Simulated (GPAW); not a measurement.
LiCl (Fm-3m), treated twice.

The structure is cubic, space group Fm-3m (No. 225). Conventional cell: a = 5.143 Å, b = 5.143 Å, c = 5.143 Å, α = 90.00°, β = 90.00°, γ = 90.00°. Nearest to Li lie 6 Cl at 2.57 Å. Nearest to Cl lie 6 Li at 2.57 Å. Farther neighbours and most contacts between anions are not listed.

```xyz
2
Lattice="0.0000 2.5715 2.5715 2.5715 0.0000 2.5715 2.5715 2.5715 0.0000" Properties=species:S:1:pos:R:3 pbc="T T T"
Li    0.0000    0.0000    0.0000
Cl    2.5715    2.5715    2.5715
```

The cell and positions come from the Crystallography Open Database and are kept as given unless a step says otherwise.

The first (GPAW, G0W0 on LDA, PAW, 6×6×6 mesh, 178 bands, screening to 175 eV, Godby-Needs plasmon pole) moved the gap on the mesh from 5.94 eV to 8.69 eV.

**Question.** What gap does the second give (GPAW, G0W0 with rALDA vertex on LDA, PAW, 6×6×6 mesh, 83 bands, screening to 105 eV, Godby-Needs plasmon pole)?

8.67 eV, that is −0.01 eV from the first. 

These stock PAW sets were not made for GW.

In the G0W0 with rALDA vertex run levels were corrected at 1 k point alone, so a gap called «on the mesh» is the least over those, and an edge elsewhere would be missed.

Measured cost of this study's runs, whether or not they are used above (GPAW, LDA, LiCl, 2 atoms, k-mesh 6×6×6, cutoff 600 eV), all on 4 MPI ranks of Arm Neoverse V1, shared host:

| run | bands | screening cutoff | frequencies | wall time |
| --- | --- | --- | --- | --- |
| states at fixed density | 188 | – | – | 11 s |
| GW | 178 | 175 eV | plasmon pole | 5.8 min |
| GW | 83 | 105 eV | plasmon pole | 93 s |

Each time is that of one step. Some steps read the files of earlier runs, which need not all be listed here.

[Paths, hosts, dates, memory and timing lines, banners, echoed tables and standing remarks are left out of the program output.]

[Logs are printed without paths, hosts, clocks, repeated set-up lines and the standing remarks that a program may print on its own settings, such as how far it seeks lower states.]

[Runs of the session that timed out or met a known fault of the program may be left out.]

[Hosts, paths, dates, database ids (printed as entryN), source tags and the programs' standing remarks are cut or masked in the printed files.]
